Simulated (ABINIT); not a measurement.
# LiBr (Fm-3m): G0W0 with ABINIT, start to end, part 2 of 3

How does a plane-wave GW calculation on LiBr (Fm-3m) run from the first input to the gap?

ABINIT 10.8.3; PBE and many-body steps on it, plane waves. Known limits of the many-body steps: not at the basis limit; no spin-orbit coupling; coarse k mesh.

So far. Step 2 (Ground state): The gap is direct, at Γ.

### 3. Bands along the symmetry lines

Level of this step: DFT, PBE, plane waves, norm-conserving pseudopotentials (ABINIT).

The cheap functional maps the bands first; the places of the edges decide which points the dearer methods must see.

The input, run.abi:

```
acell 3*1.0 Angstrom
rprim 
  0.000000000000 2.750650000000 2.750650000000
  2.750650000000 0.000000000000 2.750650000000
  2.750650000000 2.750650000000 0.000000000000
ntypat 2
znucl 3 35
natom 2
typat 1 2
xred 
  0.000000000000 0.000000000000 0.000000000000
  0.500000000000 0.500000000000 0.500000000000
pp_dirpath "pseudos"
pseudos "Li.upf, Br.upf"
ecut 33
iscf -2
irdden 1
kptopt 0
nkpt 50
kpt 
  0.00000000 0.00000000 0.00000000
  0.06250000 0.00000000 0.06250000
  0.12500000 0.00000000 0.12500000
  0.18750000 0.00000000 0.18750000
  0.25000000 0.00000000 0.25000000
  0.31250000 0.00000000 0.31250000
  0.37500000 0.00000000 0.37500000
  0.43750000 0.00000000 0.43750000
  0.50000000 0.00000000 0.50000000
  0.51562500 0.03125000 0.51562500
  0.53125000 0.06250000 0.53125000
  0.54687500 0.09375000 0.54687500
  0.56250000 0.12500000 0.56250000
  0.57812500 0.15625000 0.57812500
  0.59375000 0.18750000 0.59375000
  0.60937500 0.21875000 0.60937500
  0.62500000 0.25000000 0.62500000
  0.37500000 0.37500000 0.75000000
  0.32812500 0.32812500 0.65625000
  0.28125000 0.28125000 0.56250000
  0.23437500 0.23437500 0.46875000
  0.18750000 0.18750000 0.37500000
  0.14062500 0.14062500 0.28125000
  0.09375000 0.09375000 0.18750000
  0.04687500 0.04687500 0.09375000
  0.00000000 0.00000000 0.00000000
  0.06250000 0.06250000 0.06250000
  0.12500000 0.12500000 0.12500000
  0.18750000 0.18750000 0.18750000
  0.25000000 0.25000000 0.25000000
  0.31250000 0.31250000 0.31250000
  0.37500000 0.37500000 0.37500000
  0.43750000 0.43750000 0.43750000
  0.50000000 0.50000000 0.50000000
  0.50000000 0.46875000 0.53125000
  0.50000000 0.43750000 0.56250000
  0.50000000 0.40625000 0.59375000
  0.50000000 0.37500000 0.62500000
  0.50000000 0.34375000 0.65625000
  0.50000000 0.31250000 0.68750000
  0.50000000 0.28125000 0.71875000
  0.50000000 0.25000000 0.75000000
  0.50000000 0.21875000 0.71875000
  0.50000000 0.18750000 0.68750000
  0.50000000 0.15625000 0.65625000
  0.50000000 0.12500000 0.62500000
  0.50000000 0.09375000 0.59375000
  0.50000000 0.06250000 0.56250000
  0.50000000 0.03125000 0.53125000
  0.50000000 0.00000000 0.50000000
istwfk *1
nband 12
nbdbuf 2
tolwfr 1e-08
nstep 40
prtwf 0
prtvol 0
indata_prefix "in"
outdata_prefix "out"
tmpdata_prefix "tmp"
```

Command:

```
> OMP_NUM_THREADS=1 mpirun -n 4 abinit run.abi > log
```

Numbers of over 12 decimals in the logs are rounded to 6 here.

Output:

```text
.Version 10.8.3 of ABINIT. v10.8.2 released Aug 2026.

 Symmetries : space group Fm -3 m (#225); Bravais cF (face-center cubic)
[... echo of the input left out ...]
== DATASET  1 ==================================================================
-   mpi_nproc: 4, omp_nthreads: 1 (-1 if OMP is not activated)

--- !DatasetInfo
iteration_state: {dtset: 1, }
dimensions: {natom: 2, nkpt: 50, mband: 12, nsppol: 1, nspinor: 1, nspden: 1, mpw: 2637, }
cutoff_energies: {ecut:  33.0, pawecutdg:  -1.0, }
electrons: {nelect:   1.00000000E+01, charge:   0.00000000E+00, occopt:   1.00000000E+00, tsmear:   1.00000000E-02, }

 Real(R)+Recip(G) space primitive vectors, cartesian coordinates (Bohr,Bohr^-1):
 R(1)=  0.0000000  5.1979752  5.1979752  G(1)= -0.0961913  0.0961913  0.0961913
 R(2)=  5.1979752  0.0000000  5.1979752  G(2)=  0.0961913 -0.0961913  0.0961913
 R(3)=  5.1979752  5.1979752  0.0000000  G(3)=  0.0961913  0.0961913 -0.0961913
 Unit cell volume ucvol=  2.8088762E+02 bohr^3
 Angles (23,13,12)=  6.00000000E+01  6.00000000E+01  6.00000000E+01 degrees

 getcut: wavevector=  0.0000  0.0000  0.0000  ngfft=  40  40  40
         ecut(hartree)=     33.000   => boxcut(ratio)=   2.10421

--- Pseudopotential description ------------------------------------------------
- Li Generated using ONCVPSP code by D. R. Hamann
-  3.00000   3.00000  171031                  znucl, zion, pspdat
12 -101130 1 -1 1944                          pspcod,pspxc,lmax,lloc,mmax
     nproj     2     2     0
  pspatm : epsatm=    2.74360059
         --- l  ekb(1:nproj) -->
             0   -4.951544   -1.544797
             1   -2.250661   -0.474685
 pspatm: atomic psp has been read  and splines computed

- Br Generated using ONCVPSP code by D. R. Hamann
- 35.00000   7.00000  171031                  znucl, zion, pspdat
12 -101130 2 -1 1098                          pspcod,pspxc,lmax,lloc,mmax
     nproj     2     2     2
  pspatm : epsatm=   11.64859065
         --- l  ekb(1:nproj) -->
             0    8.455549    0.878460
[...]
pspatm: atomic psp has been read  and splines computed

--------------------------------------------------------------------------------

================================================================================
 prteigrs : about to open file out_EIG
 Non-SCF case, kpt    1 (  0.00000  0.00000  0.00000), residuals and eigenvalues=
  2.47E-09  5.81E-09  1.33E-09  1.89E-09  5.30E-09  8.12E-09  2.68E-09  4.27E-09
  7.24E-09  7.81E-09  5.92E-08  1.03E-07
 -1.6073E+00 -4.7083E-01  2.2829E-02  2.2829E-02  2.2829E-02  2.0430E-01
  4.0939E-01  4.0939E-01  4.0939E-01  4.7298E-01  4.7298E-01  4.7298E-01
 Non-SCF case, kpt    2 (  0.06250  0.00000  0.06250), residuals and eigenvalues=
  7.03E-09  1.48E-09  3.19E-09  1.94E-09  3.64E-09  4.61E-09  6.64E-09  8.99E-10
  3.12E-09  3.66E-09  1.95E-09  3.57E-06
 -1.6072E+00 -4.7003E-01  1.7366E-02  2.0952E-02  2.0952E-02  2.1225E-01
[...]
Non-SCF case, kpt    3 (  0.12500  0.00000  0.12500), residuals and eigenvalues=
  4.49E-09  8.29E-09  9.25E-10  1.15E-09  1.68E-09  7.44E-09  2.08E-09  5.65E-09
  7.92E-09  9.27E-09  8.72E-09  9.05E-05
[...]
Non-SCF case, kpt   49 (  0.50000  0.03125  0.53125), residuals and eigenvalues=
[...]
Non-SCF case, kpt   50 (  0.50000  0.00000  0.50000), residuals and eigenvalues=
[...]
-1.6072E+00 -4.4658E-01 -8.2814E-02 -1.8860E-02 -1.8860E-02  2.5238E-01
  2.8458E-01  4.4981E-01  4.7990E-01  4.7990E-01  6.0339E-01  6.6821E-01

--- !ResultsGS
iteration_state: {dtset: 1, }
comment   : Summary of ground state results
lattice_vectors:
- [  0.0000000,   5.1979752,   5.1979752, ]
- [  5.1979752,   0.0000000,   5.1979752, ]
- [  5.1979752,   5.1979752,   0.0000000, ]
lattice_lengths: [   7.35105,    7.35105,    7.35105, ]
lattice_angles: [ 60.000,  60.000,  60.000, ] # degrees, (23, 13, 12)
lattice_volume:   2.8088762E+02
convergence: {deltae:  0.000E+00, res2:  0.000E+00, residm:  9.943E-09, diffor:  0.000E+00, }
etotal    :  -2.30510544E+01
entropy   :   0.00000000E+00
fermie    :   2.28292420E-02
cartesian_stress_tensor: null
pressure_GPa: null
xred      :
- [  0.0000E+00,   0.0000E+00,   0.0000E+00, Li]
- [  5.0000E-01,   5.0000E-01,   5.0000E-01, Br]
cartesian_forces: null
force_length_stats: {min: null, max: null, mean: null, }

 Integrated electronic density in atomic spheres:
 ------------------------------------------------
 Atom  Sphere_radius  Integrated_density
[...]
================================================================================

 ----iterations are completed or convergence reached----

 Mean square residual over all n,k,spin=   43.051E-10; max=  99.430E-10
 reduced coordinates (array xred) for    2 atoms
       0.000000000000      0.000000000000      0.000000000000
       0.500000000000      0.500000000000      0.500000000000

 cartesian coordinates (angstrom) at end:
[...]
length scales=  1.889726125908  1.889726125908  1.889726125908 bohr
              =  1.000000000000  1.000000000000  1.000000000000 angstroms
 prteigrs : about to open file out_EIG
 Eigenvalues (hartree) for nkpt=  50  k points:
 kpt#   1, nband= 12, wtk=  1.00000, kpt=  0.0000  0.0000  0.0000 (reduced coord)
[...]
kpt#   2, nband= 12, wtk=  1.00000, kpt=  0.0625  0.0000  0.0625 (reduced coord)
[...]
kpt#   3, nband= 12, wtk=  1.00000, kpt=  0.1250  0.0000  0.1250 (reduced coord)
[...]
kpt#  49, nband= 12, wtk=  1.00000, kpt=  0.5000  0.0313  0.5313 (reduced coord)
  -1.60719   -0.44659   -0.08235   -0.01972   -0.01886    0.25358    0.28634    0.44828
   0.47317    0.48074    0.60956    0.66665
 kpt#  50, nband= 12, wtk=  1.00000, kpt=  0.5000  0.0000  0.5000 (reduced coord)
  -1.60719   -0.44658   -0.08281   -0.01886   -0.01886    0.25238    0.28458    0.44981
   0.47990    0.47990    0.60339    0.66821

== END DATASET(S) ==============================================================
================================================================================

 -outvars: echo values of variables after computation  --------
            nband          12
             nkpt          50
          spgroup         225
 [... the other variables as echoed above ...]

 Calculation completed.
```

The job ended after 6.4 s (4 MPI ranks of Arm Neoverse V1, shared host; peak memory 0.32 GiB; 25 s of CPU time).

This step gave:

| Quantity | Value |
| --- | --- |
| gap | 4.933 eV |
| k of the valence top | 0.0938, 0.0938, 0.1875 |
| k of the conduction bottom | 0, 0, 0 |
| least direct gap | 4.938 eV |

The gap is 4.933 eV, −0.005 eV from the run before at this level.

The electronic bands at the labelled points (eV, zero at the top of the highest filled band; v1 is the highest filled band, c1 the lowest empty one):

| point | v4 | v3 | v2 | v1 | c1 | c2 | c3 | c4 |
| --- | --- | --- | --- | --- | --- | --- | --- | --- |
| Γ | -13.44 | 0.00 | 0.00 | 0.00 | 4.93 | 10.51 | 10.51 | 10.51 |
| halfway | -13.13 | -1.59 | -0.62 | -0.62 | 7.16 | 8.25 | 8.36 | 11.05 |
| X | -12.78 | -2.88 | -1.14 | -1.14 | 6.24 | 7.12 | 11.61 | 12.43 |
| halfway | -12.78 | -2.78 | -1.38 | -1.07 | 6.42 | 7.54 | 11.30 | 11.59 |
| U | -12.80 | -2.49 | -1.85 | -0.86 | 6.64 | 8.73 | 10.30 | 10.57 |
| jump to K | -12.80 | -2.49 | -1.85 | -0.86 | 6.64 | 8.73 | 10.30 | 10.57 |
| halfway | -13.12 | -1.81 | -0.90 | -0.09 | 6.72 | 8.86 | 8.96 | 9.34 |
| Γ | -13.44 | 0.00 | 0.00 | 0.00 | 4.93 | 10.51 | 10.51 | 10.51 |
| halfway | -13.21 | -1.68 | -0.14 | -0.14 | 5.97 | 9.20 | 9.20 | 9.74 |
| L | -12.97 | -2.88 | -0.27 | -0.27 | 5.62 | 8.11 | 8.11 | 11.75 |
| halfway | -12.88 | -2.60 | -1.34 | -0.61 | 7.06 | 7.88 | 9.22 | 10.67 |
| W | -12.78 | -2.14 | -2.14 | -1.14 | 8.01 | 8.57 | 9.45 | 9.45 |
| halfway | -12.78 | -2.68 | -1.47 | -1.14 | 6.76 | 7.83 | 10.60 | 10.98 |
| X | -12.78 | -2.88 | -1.14 | -1.14 | 6.24 | 7.12 | 11.61 | 12.43 |

The electronic bands as a text plot (rows in eV, shown from -8.0 to 10.6 only):

```
   10.2 |++++     +       ++       ++++++++  ++        ++  ++
    9.4 |  ++   ++         ++++++++++    ++++         +++++ +
    8.6 |    +++         ++ +++++            +++    ++   ++++
    7.9 |     ++++     ++                       ++++++++++++ ++
    7.1 |     +++++++++    ++++++                     +     ++ ++
    6.3 |    +    +++++++++      ++         +       ++        +++
    5.5 |  ++                      +++   +++ +++++++
    4.8 |++                           +++
    4.0 |
    3.2 |
    2.4 |
    1.7 |
    0.9 |
    0.1 |****                 *******************
   -0.7 |  ********     ******  *****    **      ********
   -1.4 |    ***   *******  **** **        **         ** ********
   -2.2 |       ***      ********            ***       ******
   -3.0 |          ******                       *******      ****
   -3.7 |
   -4.5 |
   -5.3 |
   -6.1 |
   -6.8 |
   -7.6 |
         Γ           X  U|K            Γ         L        W     X
```

### 4. Empty states on the mesh, 4×4×4 mesh, 40 bands

The sums over transitions need many empty states on a uniform mesh; this step solves for them.

The input, run.abi:

```
acell 3*1.0 Angstrom
rprim 
  0.000000000000 2.750650000000 2.750650000000
  2.750650000000 0.000000000000 2.750650000000
  2.750650000000 2.750650000000 0.000000000000
ntypat 2
znucl 3 35
natom 2
typat 1 2
xred 
  0.000000000000 0.000000000000 0.000000000000
  0.500000000000 0.500000000000 0.500000000000
pp_dirpath "pseudos"
pseudos "Li.upf, Br.upf"
ecut 33
ngkpt 4 4 4
nshiftk 1
shiftk 0 0 0
kptopt 1
chksymbreak 0
iscf -2
irdden 1
istwfk *1
nband 40
nbdbuf 4
tolwfr 1e-09
nstep 60
prtvol 0
indata_prefix "in"
outdata_prefix "out"
tmpdata_prefix "tmp"
```

Output:

```text
.Version 10.8.3 of ABINIT. v10.8.2 released Aug 2026.

 Symmetries : space group Fm -3 m (#225); Bravais cF (face-center cubic)
[... echo of the input left out ...]
== DATASET  1 ==================================================================
-   mpi_nproc: 4, omp_nthreads: 1 (-1 if OMP is not activated)

--- !DatasetInfo
iteration_state: {dtset: 1, }
dimensions: {natom: 2, nkpt: 8, mband: 40, nsppol: 1, nspinor: 1, nspden: 1, mpw: 2637, }
cutoff_energies: {ecut:  33.0, pawecutdg:  -1.0, }
electrons: {nelect:   1.00000000E+01, charge:   0.00000000E+00, occopt:   1.00000000E+00, tsmear:   1.00000000E-02, }

 Real(R)+Recip(G) space primitive vectors, cartesian coordinates (Bohr,Bohr^-1):
 R(1)=  0.0000000  5.1979752  5.1979752  G(1)= -0.0961913  0.0961913  0.0961913
 R(2)=  5.1979752  0.0000000  5.1979752  G(2)=  0.0961913 -0.0961913  0.0961913
 R(3)=  5.1979752  5.1979752  0.0000000  G(3)=  0.0961913  0.0961913 -0.0961913
 Unit cell volume ucvol=  2.8088762E+02 bohr^3
 Angles (23,13,12)=  6.00000000E+01  6.00000000E+01  6.00000000E+01 degrees

 getcut: wavevector=  0.0000  0.0000  0.0000  ngfft=  40  40  40
         ecut(hartree)=     33.000   => boxcut(ratio)=   2.10421

--- Pseudopotential description ------------------------------------------------
- Li Generated using ONCVPSP code by D. R. Hamann
-  3.00000   3.00000  171031                  znucl, zion, pspdat
12 -101130 1 -1 1944                          pspcod,pspxc,lmax,lloc,mmax
     nproj     2     2     0
  pspatm : epsatm=    2.74360059
         --- l  ekb(1:nproj) -->
             0   -4.951544   -1.544797
             1   -2.250661   -0.474685
 pspatm: atomic psp has been read  and splines computed

- Br Generated using ONCVPSP code by D. R. Hamann
- 35.00000   7.00000  171031                  znucl, zion, pspdat
12 -101130 2 -1 1098                          pspcod,pspxc,lmax,lloc,mmax
     nproj     2     2     2
  pspatm : epsatm=   11.64859065
         --- l  ekb(1:nproj) -->
             0    8.455549    0.878460
[...]
pspatm: atomic psp has been read  and splines computed

--------------------------------------------------------------------------------

================================================================================
 prteigrs : about to open file out_EIG
 Non-SCF case, kpt    1 (  0.00000  0.00000  0.00000), residuals and eigenvalues=
  9.78E-10  9.76E-10  5.79E-11  7.21E-11  5.61E-10  5.31E-10  1.29E-10  3.85E-10
  4.49E-10  1.07E-10  7.39E-11  4.14E-10  1.48E-10  3.34E-10  2.35E-10  1.22E-10
  1.34E-10  1.57E-10  5.47E-10  8.83E-11  1.17E-10  1.11E-10  5.65E-10  6.44E-10
[...]
-1.6073E+00 -4.7083E-01  2.2829E-02  2.2829E-02  2.2829E-02  2.0430E-01
  4.0939E-01  4.0939E-01  4.0939E-01  4.7298E-01  4.7298E-01  4.7298E-01
  5.0909E-01  5.0909E-01  5.3549E-01  8.4102E-01  1.1043E+00  1.1043E+00
  1.1043E+00  1.1262E+00  1.1262E+00  1.1262E+00  1.2458E+00  1.2458E+00
  1.2503E+00  1.2503E+00  1.2503E+00  1.4337E+00  1.4337E+00  1.4337E+00
  1.4821E+00  1.5348E+00  1.5348E+00  1.7013E+00  1.7013E+00  1.7013E+00
  1.7312E+00  1.7312E+00  1.7312E+00  1.7398E+00
 prteigrs : prtvol=0 or 1, do not print more k-points.

--- !ResultsGS
iteration_state: {dtset: 1, }
comment   : Summary of ground state results
lattice_vectors:
- [  0.0000000,   5.1979752,   5.1979752, ]
- [  5.1979752,   0.0000000,   5.1979752, ]
- [  5.1979752,   5.1979752,   0.0000000, ]
lattice_lengths: [   7.35105,    7.35105,    7.35105, ]
lattice_angles: [ 60.000,  60.000,  60.000, ] # degrees, (23, 13, 12)
lattice_volume:   2.8088762E+02
convergence: {deltae:  0.000E+00, res2:  0.000E+00, residm:  9.832E-10, diffor:  0.000E+00, }
etotal    :  -2.30510544E+01
entropy   :   0.00000000E+00
fermie    :   2.28292420E-02
cartesian_stress_tensor: null
pressure_GPa: null
xred      :
- [  0.0000E+00,   0.0000E+00,   0.0000E+00, Li]
- [  5.0000E-01,   5.0000E-01,   5.0000E-01, Br]
cartesian_forces: null
force_length_stats: {min: null, max: null, mean: null, }

 Integrated electronic density in atomic spheres:
 ------------------------------------------------
 Atom  Sphere_radius  Integrated_density
[...]
================================================================================

 ----iterations are completed or convergence reached----

 Mean square residual over all n,k,spin=   39.431E-11; max=  98.322E-11
 reduced coordinates (array xred) for    2 atoms
       0.000000000000      0.000000000000      0.000000000000
       0.500000000000      0.500000000000      0.500000000000

 cartesian coordinates (angstrom) at end:
    1      0.000000     0.000000     0.000000
    2      2.750650     2.750650     2.750650
 length scales=  1.889726125908  1.889726125908  1.889726125908 bohr
              =  1.000000000000  1.000000000000  1.000000000000 angstroms
 prteigrs : about to open file out_EIG
 Eigenvalues (hartree) for nkpt=   8  k points:
 kpt#   1, nband= 40, wtk=  0.01563, kpt=  0.0000  0.0000  0.0000 (reduced coord)
[...]
1.25034    1.25034    1.25034    1.43374    1.43374    1.43374    1.48205    1.53480
   1.53480    1.70130    1.70130    1.70130    1.73116    1.73116    1.73116    1.73982
 prteigrs : prtvol=0 or 1, do not print more k-points.

== END DATASET(S) ==============================================================
================================================================================

 -outvars: echo values of variables after computation  --------
            nband          40
             nkpt           8
          spgroup         225
 [... the other variables as echoed above ...]

 Calculation completed.
```

It took 5.5 s on 4 MPI ranks; peak memory 0.31 GiB.

Numbers from this step:

* gap: 4.938 eV
* k of the valence top: 0, 0, 0
* k of the conduction bottom: 0, 0, 0
* least direct gap: 4.938 eV
* k points computed: 8
* lowest point of the top converged band, above the valence top: 41.71 eV

On this mesh the gap is 4.938 eV.

### 5. Screening, 4×4×4 mesh, 36 bands, screening to 108.8 eV

The RPA dielectric matrix is built and inverted for each q.

This step: RPA screening on PBE, plane waves, norm-conserving pseudopotentials.

Changes to run.abi since step 4:

```diff
@@ -20,10 +20,11 @@
 chksymbreak 0
-iscf -2
-irdden 1
 istwfk *1
-nband 40
-nbdbuf 4
-tolwfr 1e-09
-nstep 60
-prtvol 0
+occopt 1
+irdwfk 1
+optdriver 3
+nband 36
+ecuteps 4
+inclvkb 2
+awtr 1
+symchi 1
 indata_prefix "in"
```

Output:

```text
.Version 10.8.3 of ABINIT. v10.8.2 released Aug 2026.

 Symmetries : space group Fm -3 m (#225); Bravais cF (face-center cubic)
[... echo of the input left out ...]
== DATASET  1 ==================================================================
-   mpi_nproc: 4, omp_nthreads: 1 (-1 if OMP is not activated)

--- !DatasetInfo
iteration_state: {dtset: 1, }
dimensions: {natom: 2, nkpt: 8, mband: 36, nsppol: 1, nspinor: 1, nspden: 1, mpw: 2637, }
cutoff_energies: {ecut:  33.0, pawecutdg:  -1.0, }
electrons: {nelect:   1.00000000E+01, charge:   0.00000000E+00, occopt:   1.00000000E+00, tsmear:   1.00000000E-02, }

 SCREENING: Calculation of the susceptibility and dielectric matrices

 Based on a program developped by R.W. Godby, V. Olevano, G. Onida, and L. Reining.
 Incorporated in ABINIT by V. Olevano, G.-M. Rignanese, and M. Torrent.
.Using double precision arithmetic ; gwpc =  8

[... cell and pseudopotentials left out ...]
--------------------------------------------------------------------------------

 ==== K-mesh for the wavefunctions ====
 Number of points in the irreducible wedge :     8
[... list of points left out ...]
 Together with 48 symmetry operations and time-reversal symmetry
 yields    64 points in the full Brillouin Zone.

 ==== Q-mesh for the screening function ====
 Number of points in the irreducible wedge :     8
[... list of points left out ...]
 Together with 48 symmetry operations and time-reversal symmetry
 yields    64 points in the full Brillouin Zone.

 setmesh: FFT mesh size selected  =    25x   25x   25
          total number of points  =        15625

 vcoul_init : cutoff-mode = AUXILIARY_FUNCTION
 q-points for optical limit:   1
     1)      0.000010    0.000020    0.000030

- screening: taking advantage of time-reversal symmetry
- Maximum band index for partially occupied states nbvw = 5
- Remaining bands to be divided among processors   nbcw = 31
- Number of bands treated by each node ~7

 Number of electrons calculated from density =   10.0000; Expected =   10.0000
 average of density, n =  0.035601
 r_s =    1.8857
 omega_plasma =   18.2008 [eV]

 calculating chi0 at frequencies [eV] :
  1    0.000000E+00    0.000000E+00
  2    0.000000E+00    1.820075E+01

--------------------------------------------------------------------------------
  q-point number  1        q = ( 0.000000, 0.000000, 0.000000) [r.l.u.]
--------------------------------------------------------------------------------
[... chi0 elements left out ...]
 For q-point:  0.000010 0.000020 0.000030
  dielectric constant =   3.3374
  dielectric constant without local fields =   3.9480

  Average fulfillment of the sum rule on Im[epsilon] for q-point    1 :     63.00  [%]
[... wings left out ...]
  q-point number  2        q = ( 0.250000, 0.000000, 0.000000) [r.l.u.]
--------------------------------------------------------------------------------
[... chi0 elements left out ...]
  Average fulfillment of the sum rule on Im[epsilon] for q-point    2 :     81.53  [%]

 [... 6 further q-points ...]
```

Elapsed: 3.5 s, on 4 MPI ranks; peak memory 0.47 GiB.

This step gave:

| Quantity | Value |
| --- | --- |
| ε∞ with local fields, on this mesh, along the program's q direction | 3.337 |
| the same without local fields | 3.948 |
| plasma frequency | 18.20 eV |
| plane waves in the screening matrix | 113 |

Local fields lower ε∞ by 15 %. On a Γ-centred mesh this coarse the value itself is usually too large, while a short band sum pulls it down.

[end of part 2 of 3]

[Paths, hosts, dates, memory and timing lines, banners, echoed tables and standing remarks are left out of the program output.]

[Logs are printed without paths, hosts, clocks, repeated set-up lines and the standing remarks that a program may print on its own settings, such as how far it seeks lower states.]

[Runs of the session that timed out or met a known fault of the program may be left out.]

[Hosts, paths, dates, database ids (printed as entryN), source tags and the programs' standing remarks are cut or masked in the printed files.]

[G0W0 gaps are taken among the corrected bands and points alone; a level outside them can change the order at an edge.]

[Where the unnamed code stands beside ABINIT at settings called matched, ABINIT's density can come from a denser mesh and the files from another edition; pairs whose starting gaps differed by over 0.03 eV were left out, so agreement reads better than it is.]
